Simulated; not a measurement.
**Sn_Ti (0) in a 96-atom cell of TiAl2O5 (Cmcm)**

Wanted: the geometry of Sn_Ti at charge 0 in TiAl2O5 (Cmcm), and the states that it brings. We take a cell of 96 host atoms with 1 Ti taken out and 1 Sn put in.

Method: plane-wave PAW DFT, LDA; relaxation and single points of a defect supercell.

### Step 1. Set-up

The cell holds 96 atoms: 11 Ti, 24 Al, 60 O and 1 Sn. Its edges and angles: a = 10.722 Å, b = 9.935 Å, c = 9.542 Å, α = 90.0°, β = 90.0°, γ = 111.1°. It derives from TiAl2O5 (space group Cmcm). Nearest the centre at fractional (0.438, 0.314, 0.250): Sn33 at 0.00 Å, O43 at 1.82 Å, O47 at 1.82 Å, O45 at 1.93 Å, O13 at 1.93 Å, O42 at 2.11 Å, O39 at 2.11 Å, Al37 at 2.95 Å.

The host's dielectric constants go in as inputs: (4.01, 4.02, 4.40) for the electrons alone, (10.08, 9.29, 21.40) with the ions, computed on the host (DFPT, LDA).

The cell's shortest repeat is 9.5 Å.

### Step 2. Relaxing the atoms, LDA

Random displacements of about 0.08 Å break the site symmetry at the start, so that the relaxation can reach a distorted minimum if there is one. Forces are taken at the zone centre alone.

q0.relax/input.yaml

```yaml
crystal:
  lattice:
    - [-10.72172113, 0.0, 0.0]
    - [3.57390704, -9.27001455, 0.0]
    - [0.0, 0.0, 9.54202632]
  atoms:
    - { symbol: Ti, position: [0.10454688, 0.31364065, 0.25] }
    - { symbol: Ti, position: [0.22878645, 0.18635935, 0.75] }
    - { symbol: Al, position: [0.11984993, 0.35954978, 0.94355071] }
    - { symbol: Al, position: [0.21348341, 0.14045022, 0.05644929] }
    - { symbol: Al, position: [0.11984993, 0.35954978, 0.55644929] }
    - { symbol: Al, position: [0.21348341, 0.14045022, 0.44355071] }
    - { symbol: O, position: [0.06245435, 0.18736305, 0.06644794] }
    - { symbol: O, position: [0.27087898, 0.31263695, 0.93355206] }
    - { symbol: O, position: [0.27087898, 0.31263695, 0.56644794] }
    - { symbol: O, position: [0.06245435, 0.18736305, 0.43355206] }
    - { symbol: O, position: [0.15167361, 0.45502082, 0.11767617] }
[... 1 atom line left out ...]
    - { symbol: O, position: [0.24476277, 0.23428832, 0.25] }
[... 1 atom line left out ...]
    - { symbol: O, position: [0.15167361, 0.45502082, 0.38232383] }
[... 11 atom lines left out ...]
    - { symbol: O, position: [0.15167361, 0.95502082, 0.11767617] }
[... 3 atom lines left out ...]
    - { symbol: O, position: [0.15167361, 0.95502082, 0.38232383] }
[... 1 atom line left out ...]
    - { symbol: Sn, position: [0.43788022, 0.31364065, 0.25] }
[... 1 atom line left out ...]
    - { symbol: Al, position: [0.45318326, 0.35954978, 0.94355071] }
    - { symbol: Al, position: [0.54681674, 0.14045022, 0.05644929] }
    - { symbol: Al, position: [0.45318326, 0.35954978, 0.55644929] }
    - { symbol: Al, position: [0.54681674, 0.14045022, 0.44355071] }
    - { symbol: O, position: [0.39578768, 0.18736305, 0.06644794] }
    - { symbol: O, position: [0.60421232, 0.31263695, 0.93355206] }
    - { symbol: O, position: [0.60421232, 0.31263695, 0.56644794] }
    - { symbol: O, position: [0.39578768, 0.18736305, 0.43355206] }
    - { symbol: O, position: [0.48500694, 0.45502082, 0.11767617] }
[... 1 atom line left out ...]
    - { symbol: O, position: [0.57809611, 0.23428832, 0.25] }
[... 1 atom line left out ...]
    - { symbol: O, position: [0.48500694, 0.45502082, 0.38232383] }
    - { symbol: O, position: [0.51499306, 0.04497918, 0.61767617] }
[... 3 atom lines left out ...]
    - { symbol: Al, position: [0.54681674, 0.64045022, 0.05644929] }
[... 1 atom line left out ...]
    - { symbol: Al, position: [0.54681674, 0.64045022, 0.44355071] }
    - { symbol: O, position: [0.39578768, 0.68736305, 0.06644794] }
[... 2 atom lines left out ...]
    - { symbol: O, position: [0.39578768, 0.68736305, 0.43355206] }
    - { symbol: O, position: [0.48500694, 0.95502082, 0.11767617] }
    - { symbol: O, position: [0.51499306, 0.54497918, 0.88232383] }
    - { symbol: O, position: [0.57809611, 0.73428832, 0.25] }
[... 1 atom line left out ...]
    - { symbol: O, position: [0.48500694, 0.95502082, 0.38232383] }
    - { symbol: O, position: [0.51499306, 0.54497918, 0.61767617] }
    - { symbol: Ti, position: [0.77121355, 0.31364065, 0.25] }
[... 1 atom line left out ...]
    - { symbol: Al, position: [0.78651659, 0.35954978, 0.94355071] }
[... 1 atom line left out ...]
    - { symbol: Al, position: [0.78651659, 0.35954978, 0.55644929] }
[... 1 atom line left out ...]
    - { symbol: O, position: [0.72912102, 0.18736305, 0.06644794] }
[... 2 atom lines left out ...]
    - { symbol: O, position: [0.72912102, 0.18736305, 0.43355206] }
    - { symbol: O, position: [0.81834027, 0.45502082, 0.11767617] }
[... 3 atom lines left out ...]
    - { symbol: O, position: [0.81834027, 0.45502082, 0.38232383] }
[... 7 atom lines left out ...]
    - { symbol: O, position: [0.72912102, 0.68736305, 0.06644794] }
[... 2 atom lines left out ...]
    - { symbol: O, position: [0.72912102, 0.68736305, 0.43355206] }
[... 5 atom lines left out ...]
    - { symbol: O, position: [0.84832639, 0.54497918, 0.61767617] }
  host:
    repeats: [3, 2, 1]
    atoms:
      - { symbol: Ti, position: [0.31364065, 0.6272813, 0.25] }
      - { symbol: Ti, position: [0.68635935, 0.3727187, 0.75] }
      # ... 14 more atoms of the perfect host
basis:
  ecutwfc: 420
  xc_grid: 2
hamiltonian:
  xc: lda
kpoints:
  mp_grid: { grid: [1, 1, 1] }
scf:
  occupations: { method: fixed }
  max_iter: 60
output:
  forces: true
  charged_corrections:
    epsilon: [4.01, 4.02, 4.4]
    static_epsilon: [10.08, 9.29, 21.4]
    defect_position: [0.438488, 0.315463, 0.25]
relax:
  f_tol: 0.02
  max_steps: 80
  random_displacement: { amplitude: 0.08, seed: 4253 }
checkpoint:
  write: "../q0.relax.run"
  compress: false
  write_wavefunctions: true
  write_every: 100000
```

Started as:

```console
dft run input.yaml --threads 4 --pin off --max-ram 6594MiB --backend cpu --events-out ev --progress --plain --runs-dir out
```

Numbers of over 12 decimals in the logs are rounded to 6 here.

Log:

```text
[... repeated set-up lines and file paths are left out, and long positions are rounded to six places ...]
Engine: dft, aarch64-unknown-linux-gnu
Pseudopotentials: kind: paw
Pseudopotential: Ti, paw, valence charge 12, recommended cutoff 420 eV (normal), Ti.paw
Pseudopotential: Al, paw, valence charge 3, recommended cutoff 420 eV (normal), Al.paw
Pseudopotential: O, paw, valence charge 6, recommended cutoff 420 eV (normal), O.paw
Pseudopotential: Sn, paw, valence charge 14, recommended cutoff 420 eV (normal), Sn.paw
Functional definition: SPW92
  exchange = slater_x
  correlation = pw_c
Crystal: 96 atoms, lattice volume = 948.387 Å³
Basis set: ecut = 420 eV, 18519 PW (Γ), exchange–correlation on 144×144×128 points (8 copies of the dense FFT grid, shifted against one another)
Bands: 385, of which v1, the nominal top of the filled ones, is band 289 counted from 1 (288 counted from 0)
Symmetry: 1 space group operations
k-points: 1
Non-local potential: Ti, projectors of the file, l = 0: 3, l = 1: 2, l = 2: 3, l = 3: 1
Non-local potential: Al, projectors of the file, l = 0: 2, l = 1: 2, l = 2: 1
Non-local potential: O, projectors of the file, l = 0: 2, l = 1: 2, l = 2: 1
Non-local potential: Sn, projectors of the file, l = 0: 2, l = 1: 2, l = 2: 2, l = 3: 2
PAW form: soft (Blöchl's): semilocal exchange-correlation on the pseudo side does not see the compensation charge
PAW frozen core: Ti, regenerated for the run's functional, and the local potential with it (the file was generated under x = pbe(κ = 0.804, μ = 0.219515), c = pbe(β = 0.066725))
PAW frozen core: Al, regenerated for the run's functional, and the local potential with it (the file was generated under x = pbe(κ = 0.804, μ = 0.219515), c = pbe(β = 0.066725))
PAW frozen core: O, regenerated for the run's functional, and the local potential with it (the file was generated under x = pbe(κ = 0.804, μ = 0.219515), c = pbe(β = 0.066725))
PAW frozen core: Sn, regenerated for the run's functional, and the local potential with it (the file was generated under x = pbe(κ = 0.804, μ = 0.219515), c = pbe(β = 0.066725))
PAW one-centre angular grid: Ti, 590 points (default); XC on 64 Gauss nodes
PAW one-centre angular grid: Al, 110 points (default); XC on 64 Gauss nodes
PAW one-centre angular grid: O, 110 points (default); XC on 64 Gauss nodes
PAW one-centre angular grid: Sn, 590 points (default); XC on 64 Gauss nodes
Initial density: superposition of atomic densities (neutral atoms: chi_scale 0, normalization atom), corrected by the library's trained network
Initial wavefunctions: pseudopotential atomic-orbital guess
Functional: x = slater, c = lda
SCF iter   1: F=—  HF=-78597.126366 eV  |F-HF|=—  |Δ(HF+E_count)|=         —  Δρ=1.81e-2  dr2=2.84e0  ethr=1.77e-3  ⟨swp⟩=5.0  Hψ=1186  notcnv=0  defer=92
preconditioner: auto → Resta (q_TF=auto, 2.512 Å⁻¹)  ε∞=5.0  [insulator: Δε(μ)=2.332 eV  Ē_g=13.387 eV  n_scr=248 (ndim 8)  ℏωp=26.7 eV  f_vac=0.050  ε∞_Penn≈5.0]
SCF iter   2: F=—  HF=-78596.550035 eV  |F-HF|=—  |Δ(HF+E_count)|=   5.76e-1  Δρ=8.34e-3  dr2=6.18e-1  ethr=4.91e-4  ⟨swp⟩=2.0  Hψ=585  notcnv=0  defer=88
SCF iter   3: F=—  HF=-78596.441769 eV  |F-HF|=—  |Δ(HF+E_count)|=   1.08e-1  Δρ=3.08e-3  dr2=7.29e-2  ethr=1.07e-4  ⟨swp⟩=2.0  Hψ=485  notcnv=0  defer=91
SCF iter   4: F=—  HF=-78596.424328 eV  |F-HF|=—  |Δ(HF+E_count)|=   1.74e-2  Δρ=1.21e-3  dr2=1.17e-2  ethr=1.26e-5  ⟨swp⟩=2.0  Hψ=485  notcnv=0  defer=94
SCF iter   5: F=—  HF=-78596.421613 eV  |F-HF|=—  |Δ(HF+E_count)|=   2.71e-3  Δρ=5.39e-4  dr2=2.96e-3  ethr=2.03e-6  ⟨swp⟩=2.0  Hψ=486  notcnv=0  defer=94
SCF iter   6: F=—  HF=-78596.422678 eV  |F-HF|=—  |Δ(HF+E_count)|=   1.07e-3  Δρ=1.47e-4  dr2=2.00e-4  ethr=5.12e-7  ⟨swp⟩=2.0  Hψ=567  notcnv=0  defer=94
SCF iter   7: F=—  HF=-78596.422662 eV  |F-HF|=—  |Δ(HF+E_count)|=   1.62e-5  Δρ=7.28e-5  dr2=4.82e-5  ethr=3.46e-8  ⟨swp⟩=2.0  Hψ=457  notcnv=0  defer=94
SCF iter   8: F=—  HF=-78596.422661 eV  |F-HF|=—  |Δ(HF+E_count)|=   1.06e-6  Δρ=3.79e-5  dr2=1.58e-5  ethr=8.34e-9  ⟨swp⟩=2.0  Hψ=484  notcnv=0  defer=94
SCF iter   9: F=-78596.422658 eV  HF=-78596.422658 eV  |F-HF|=3.34e-7  |Δ(HF+E_count)|=   2.22e-6  Δρ=1.12e-5  dr2=1.34e-6  ethr=1.73e-9  ⟨swp⟩=3.0  Hψ=967  notcnv=0
SCF 1 converged in 9 iterations: F = -78596.422658 eV  dr2 = 1.34e-6
  greatest PAW one-centre occupation: 0.999 electrons in one spin orbital (limit 2), on the Ti atom at site 64 (counted from 0), in its partial waves of l = 0
relax step   1: F+E_penalty+E_count = -78596.42265809 eV  Δ(F+E_penalty+E_count) = +0.000e0 eV  max|allowed force component| = 3.579e0 eV/Å  Δτ_max = 0.0000 Å  (9 SCF iters, dr2 threshold 1.00e-5 eV, accepted)
[... the SCF cycles and remarks between the steps are left out from here to the last step ...]
relax step   2: F+E_penalty+E_count = -78601.01598850 eV  Δ(F+E_penalty+E_count) = -4.593e0 eV  max|allowed force component| = 1.880e0 eV/Å  Δτ_max = 0.0693 Å  (7 SCF iters, dr2 threshold 1.00e-4 eV, accepted)
relax step   3: F+E_penalty+E_count = -78603.03826999 eV  Δ(F+E_penalty+E_count) = -2.022e0 eV  max|allowed force component| = 5.082e-1 eV/Å  Δτ_max = 0.1032 Å  (7 SCF iters, dr2 threshold 1.00e-4 eV, accepted)
relax step   4: F+E_penalty+E_count = -78603.03511341 eV  Δ(F+E_penalty+E_count) = +3.157e-3 eV  max|allowed force component| = 9.042e-1 eV/Å  Δτ_max = 0.0909 Å  (7 SCF iters, dr2 threshold 1.89e-5 eV, rejected (line search))
relax step   5: F+E_penalty+E_count = -78603.13463501 eV  Δ(F+E_penalty+E_count) = -9.637e-2 eV  max|allowed force component| = 6.019e-2 eV/Å  Δτ_max = 0.0260 Å  (10 SCF iters, accepted)
SCF iter   1: F=—  HF=-78603.134550 eV  |F-HF|=—  |Δ(HF+E_count)|=         —  Δρ=3.74e-4  dr2=1.21e-3  ethr=2.27e-6  ⟨swp⟩=4.0  Hψ=708  notcnv=0  defer=94
SCF iter   2: F=—  HF=-78603.134282 eV  |F-HF|=—  |Δ(HF+E_count)|=   2.68e-4  Δρ=1.99e-4  dr2=3.51e-4  ethr=2.09e-7  ⟨swp⟩=2.0  Hψ=638  notcnv=0  defer=94
SCF iter   3: F=—  HF=-78603.134197 eV  |F-HF|=—  |Δ(HF+E_count)|=   8.49e-5  Δρ=1.43e-4  dr2=2.18e-4  ethr=6.08e-8  ⟨swp⟩=2.0  Hψ=560  notcnv=0  defer=89
SCF iter   4: F=—  HF=-78603.134145 eV  |F-HF|=—  |Δ(HF+E_count)|=   5.19e-5  Δρ=2.79e-5  dr2=7.53e-6  ethr=3.77e-8  ⟨swp⟩=2.0  Hψ=469  notcnv=0  defer=87
SCF iter   5: F=—  HF=-78603.135768 eV  |F-HF|=—  |Δ(HF+E_count)|=   1.62e-3  Δρ=1.40e-5  dr2=1.82e-6  ethr=1.30e-9  ⟨swp⟩=2.0  Hψ=479  notcnv=0  defer=87
SCF iter   6: F=—  HF=-78603.135768 eV  |F-HF|=—  |Δ(HF+E_count)|=   3.36e-7  Δρ=4.32e-6  dr2=1.85e-7  ethr=3.15e-10  ⟨swp⟩=2.0  Hψ=522  notcnv=0  defer=87
SCF iter   7: F=-78603.135768 eV  HF=-78603.135768 eV  |F-HF|=2.87e-8  |Δ(HF+E_count)|=   1.05e-8  Δρ=2.25e-6  dr2=4.93e-8  ethr=1.73e-11  ⟨swp⟩=4.0  Hψ=1068  notcnv=0
SCF 6 converged in 7 iterations: F = -78603.135768 eV  dr2 = 4.93e-8
relax step   6: F+E_penalty+E_count = -78603.13576780 eV  Δ(F+E_penalty+E_count) = -1.133e-3 eV  max|allowed force component| = 1.415e-2 eV/Å  Δτ_max = 0.0065 Å  (7 SCF iters, accepted)
NSCF: frozen V_eff on 1 k-points
the band table was solved once a step of the walk had ended and its energy, with any forces and stress, was formed, with the checks that follow a solve (1766 applications of the Hamiltonian). They found nothing against the state; [...]
SCF converged after 7 iterations
Free energy (F): -78603.135768 eV
Harris-Foulkes:  -78603.135768 eV  (|F-HF|=2.87e-8)
Internal energy: -78603.135768 eV  (E = F + TS)
E sigma→0 (E₀):  -78603.135768 eV
Fermi energy:    7.038774 eV
--- Per-component energies (eV) ---
  E_band       = -2546.770328
  E_kinetic    = 14486.466231
  E_local      = -36379.500969  (includes V_loc(G=0)·N_el)
  E_nonlocal   = 3285.175828
  E_hartree    = 14236.601494
  E_xc         = -6821.266714
  E_vxc        = -7846.078929  (∫ρ·V_xc dr)
  E_paw        = -34473.242386  (= ΣΔE_a)
  E_vpaw       = -4566.192218  (= ΣTr[D̂ρ^β])
  E_aug_tail   = 0.153417  (compensation charges beyond the density's cutoff)
  E_ewald      = -32948.685508
  E_core_change = 11.162838  (= ΣΔE_core)
  E_smearing   = -0.000000  (= −TS)
  E_closure    = 0.000000  (closes the sum)
  Σ components = -78603.135768   (vs F -78603.135768, Δ=0.00e0)
--- Forces (eV/Å), atoms counted from 1 ---
  atom   1  Ti    -0.00152151    -0.00179716     0.00013957
  atom   2  Ti    -0.01136295     0.00058086     0.00187345
  [... 10 atoms left out ...]
  atom  13  O      0.00460056     0.00452488     0.00252473
  [... 19 atoms left out ...]
  atom  33  Sn    -0.00677418     0.00120729     0.00254106
  [... 1 atom left out ...]
  atom  35  Al     0.00376466     0.00309500    -0.00009129
  atom  36  Al     0.00543399    -0.00184562     0.00094156
  atom  37  Al     0.00335205     0.00179967     0.00027445
  [... 1 atom left out ...]
  atom  39  O     -0.00079845    -0.00627729    -0.00080910
  [... 2 atoms left out ...]
  atom  42  O     -0.00192059    -0.00258333     0.00445111
  atom  43  O     -0.00447129     0.00020036    -0.00717772
  [... 1 atom left out ...]
  atom  45  O      0.00228442     0.00006735    -0.00178305
  [... 1 atom left out ...]
  atom  47  O     -0.00087015    -0.00328047     0.00970801
  [... 49 atoms left out ...]
  max |Σ_I F_I| component: 6.36e-5 eV/Å
--- Band table (eV) ---
  k-point 0: bands = ["-48.5553", "-48.5462", "-48.5193", "-48.5184", [... 377 left out ...] "18.1137", "18.2789", "18.2992", "18.3496"]
--- Relaxed structure (6 steps of the walk, 5 accepted, 0 SCFs on fresh bases) ---
  F+E_penalty+E_count = -78603.13576780 eV   max|allowed force component| = 1.415e-2 eV/Å
  atoms:
    - { symbol: Ti, position: [0.102720, 0.314777, 0.249956] }
    - { symbol: Ti, position: [0.228506, 0.186792, 0.749932] }
    [... 10 atoms left out ...]
    - { symbol: O, position: [0.234938, 0.227534, 0.249889] }
    [... 19 atoms left out ...]
    - { symbol: Sn, position: [0.437480, 0.312894, 0.249887] }
    [... 1 atom left out ...]
    - { symbol: Al, position: [0.454723, 0.364402, 0.938120] }
    - { symbol: Al, position: [0.549057, 0.139878, 0.055212] }
    - { symbol: Al, position: [0.454745, 0.364421, 0.561717] }
    [... 1 atom left out ...]
    - { symbol: O, position: [0.394595, 0.183930, 0.067443] }
    [... 2 atoms left out ...]
    - { symbol: O, position: [0.394608, 0.183995, 0.432352] }
    - { symbol: O, position: [0.486395, 0.459608, 0.106103] }
    [... 1 atom left out ...]
    - { symbol: O, position: [0.584048, 0.228831, 0.249944] }
    [... 1 atom left out ...]
    - { symbol: O, position: [0.486575, 0.459588, 0.393703] }
    [... 49 atoms left out ...]
```

It took 66 s on 4 threads of Arm Neoverse V1, shared host; peak memory 1.4 GiB.

Step by step:

```
step  energy less that of the first step (eV)  largest force component (eV/Å)
   1                                   0.0000                          3.5786
   2                                  -4.5933                          1.8799
   3                                  -6.6156                          0.5082
   4                                  -6.6125                          0.9042
   5                                  -6.7120                          0.0602
   6                                  -6.7131                          0.0142
```

Relaxation step 4 was tried and not accepted.

The atoms that moved most (Å, from the sites as typed, ahead of the random displacement, the mean shift of all atoms taken out):

```
atom      dx      dy      dz  length
 O43   0.002  -0.033  -0.110   0.115
 O47   0.000  -0.033   0.109   0.114
 O13   0.082   0.072  -0.001   0.109
 O45  -0.083   0.060   0.000   0.102
Al35   0.001  -0.036  -0.051   0.063
Al37   0.001  -0.036   0.051   0.062
 O60  -0.002  -0.041  -0.030   0.051
 O64  -0.002  -0.041   0.030   0.051
```

The largest force component ends at 0.0142 eV/Å, within the tolerance of 0.02 eV/Å. The energy fell by 6.71 eV, counted from the randomly displaced start.

Neighbours of Sn33 at the end:

```
atom  distance (Å)
 O43         1.932
 O47         1.932
 O13         2.027
 O45         2.028
 O42         2.112
 O39         2.112
Al35         3.013
Al37         3.014
Al36         3.052
Al38         3.052
 Al4         3.055
 Al6         3.056
```

[end of part 1 of 2]

[Logs are printed without paths, hosts, clocks, repeated set-up lines and the standing remarks that a program may print on its own settings, such as how far it seeks lower states.]

[Hosts, paths, dates, database ids (printed as entryN), source tags and the programs' standing remarks are cut or masked in the printed files.]

[A defect's name tells the site on which it was built; relaxed atoms can leave that site.]

[For some hosts the program warned that the k-mesh of the response run may be too coarse for force constants and the static dielectric constant; such warnings are not shown here.]
